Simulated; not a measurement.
# MnN: which magnetic order is lowest, part 2 of 2

Aim: find out whether MnN carries moments, and which collinear order costs least.

Plane-wave spin-polarised DFT; first run at LDA; each input names its own settings.

So far, largest site moment (μB): step 2 (order 1, typed as ferro ++) 1.04; step 3 (start 2: antiferro +−) 1.04; step 4 (order 3, typed as antiferro q=(0,1/2,0) +−+−) 1.26; step 5 (order 4, typed as antiferro q=(0,1/2,1/2) +−+−) 1.34; step 6 (run 5 (antiferro q=(0,0,1/2) +−+−)) 1.26.

In doubt: warnings of the run leave room for a lower electronic state (step 7), so energies may not be the lowest and differences between runs may mislead.

## 7. Start 6: antiferro q=(0,1/2,0) +−−+

Level of this step: LDA; plane-wave spin-polarised DFT, collinear, default PAW files, self-consistent single point.

The cell is doubled to 8 atoms to hold this order.

input.yaml

```yaml
crystal:
  lattice:
    - [2.9507624969, 0.0, 0.0]
    - [-2.9507624968, 5.1108705656, 0.0]
    - [0.0, 0.0, 5.279154]
  atoms:
    - { symbol: Mn, position: [0.66666667, 0.166666665, 0.987772], spin: 4.5 }
    - { symbol: Mn, position: [0.66666667, 0.666666665, 0.987772], spin: -4.5 }
    - { symbol: Mn, position: [0.33333333, 0.333333335, 0.487772], spin: -4.5 }
    - { symbol: Mn, position: [0.33333333, 0.833333335, 0.487772], spin: 4.5 }
    - { symbol: "N", position: [0.66666667, 0.166666665, 0.634228] }
    - { symbol: "N", position: [0.66666667, 0.666666665, 0.634228] }
    - { symbol: "N", position: [0.33333333, 0.333333335, 0.134228] }
    - { symbol: "N", position: [0.33333333, 0.833333335, 0.134228] }
magnetization:
  spin_polarized: true
kpoints:
  mp_grid: { grid: [10, 5, 4] }
hamiltonian:
  xc: lda
scf:
  occupations: { method: fermi_dirac, width: 0.02 }
checkpoint:
  write: ground.run
  compress: false
  write_wavefunctions: false
  write_every: 100000
```

Command:

```sh
$ dft run input.yaml --threads 2 --pin off --max-ram 5120MiB --backend cpu --events-out ev --progress --plain --runs-dir out
```

Numbers of over 12 decimals in the logs are rounded to 6 here.

What it wrote:

```text
[...]
Crystal: 8 atoms, lattice volume = 79.615 Å³
Basis set: ecut = 420 eV, 1549 PW (Γ)
Bands: 59, of which v1, the nominal top of the filled ones, is band 40 counted from 1 (39 counted from 0)
Symmetry: 4 space group operations
[...]
k-points: 54 of 200 (time reversal used)
[...]
Starting moments: Σ|m| = 18 μB on 4 of 8 sites
[...]
Per-site moments (μB) at R_I (Å): [(1.313983, 0.769895), (-1.313983, 0.769895), (-1.313983, 0.769895), (1.313983, 0.769895), (0.00472098, 0.769895), (-0.00472098, 0.769895), (-0.00472098, 0.769895), (0.00472098, 0.769895)]
Free energy (F): -16863.058752 eV
[...]
Internal energy: -16863.048439 eV  (E = F + TS)
E sigma→0 (E₀):  -16863.053596 eV
Entropy (-TS):   -0.010313 eV (-1.289 meV/atom)
Fermi energy:    14.045258 eV
[...]
[key lines of the parts left out:]
SCF converged after 12 iterations
Magnetization: 0.0000 μB (40.0000 up, 40.0000 down)
```

Elapsed: 25 s, on 2 threads of Arm Neoverse V1, shared host; peak memory 0.56 GiB; 49 s of CPU time.

The run ends antiferromagnetic, with moments up to 1.31 μB, 18.0 meV an atom above the first run in free energy.

## 8. Energies of the orders

Lowest of the starts tried; no proof of the ground state; «order kept» is no where a typed moment turned over or fell under 0.15 μB. Ranking, by row:

```
                 typed order        final state  order kept  energy over the lowest (meV an atom)  energy (meV a magnetic atom)  largest moment (μB)  net moment (μB a cell)  atoms
                    ferro ++      ferromagnetic         yes                                     0                             0                1.044                   2.382      4
                antiferro +-      ferromagnetic          no                                     0                             0                1.044                   2.382      4
  antiferro q=(0,1/2,0) +-+-  antiferromagnetic         yes                                 9.786                         19.57                1.261                       0      8
antiferro q=(0,1/2,1/2) +-+-  antiferromagnetic         yes                                 13.33                         26.65                1.339                       0      8
  antiferro q=(0,1/2,0) +--+  antiferromagnetic         yes                                 18.04                         36.07                1.314                       0      8
  antiferro q=(0,0,1/2) +-+-  antiferromagnetic         yes                                 19.45                          38.9                1.262                       0      8
```

## 9. Against a Heisenberg model

Couplings from a run on the lowest state (constrained moments), the nearest shells, then any above a tenth of the largest J:

```
 pair  distance (Å)  mean J (meV)  range within the shell (meV)
Mn–Mn          2.95         -1.01                             0
Mn–Mn          3.14          1.00                             0
Mn–Mn          4.31       -0.0403                             0
Mn–Mn          5.11         0.824                             0
Mn–Mn          5.22         0.582                             0
Mn–Mn          5.28        -0.353                             0
Mn–Mn          5.90         0.475                             0
Mn–Mn          6.05         0.355                             0
Mn–Mn          6.69         0.132                             0
Mn–Mn          7.35         0.292                          0.33
Mn–Mn          7.81        -0.120                             0
Mn–Mn          7.88         0.132                             0
Mn–Mn          8.62        -0.159                             0
Mn–Mn          8.85         0.212                             0
```

With E = −Σ J e·e over ordered pairs, summed pair by pair out to 9.42 Å, the orders cost (meV a magnetic atom):

```
                 typed order  self-consistent  from the couplings
                    ferro ++              0.0                 0.0
  antiferro q=(0,1/2,0) +-+-             19.6                15.0
antiferro q=(0,1/2,1/2) +-+-             26.7                16.8
  antiferro q=(0,1/2,0) +--+             36.1                29.3
  antiferro q=(0,0,1/2) +-+-             38.9                27.2
```

## 10. Outcome

| Quantity | Value |
| --- | --- |
| lowest state found | ferromagnetic (typed ferro ++) |
| largest site moment in that state | 1.04 μB |
| net moment a cell in that state | 2.38 μB |
| next state | antiferromagnetic, 19.6 meV a magnetic atom higher |

What this shows: Of the runs that finished, the ferromagnetic state from the start «ferro ++» lies lowest, with moments up to 1.04 μB, 20 meV a magnetic atom below the next, an antiferromagnetic state. 1 of 6 starts lost or turned typed moments, so their energies belong to the state reached, not the one typed. The couplings rank the orders otherwise than the self-consistent runs; why was not tested.

To bear in mind: The k meshes of the cells are not all equivalent, which blurs small differences. Only free energies at a smearing of 0.02 eV are compared; with states at the Fermi level the differences shift at zero width. Only 5 distinct end states were reached, which is no proof of the ground state: further patterns and wavevectors are not in the ranking. The cell is a computed entry of a database, at its computed volume; whether it is the phase that this substance takes at low temperature was not checked, so the results belong to this structure alone.

[Logs and program files are shortened in this print: banners, set-up blocks, solver, clock and traceback lines can be left out without a mark of their own.]

[Logs are printed without paths, hosts, clocks, repeated set-up lines and the standing remarks that a program may print on its own settings, such as how far it seeks lower states.]

[Hosts, paths, dates, database ids (printed as entryN), source tags and the programs' standing remarks are cut or masked in the printed files.]

[Where a cell is said to come from a database of computed structures, the database is the Materials Project.]
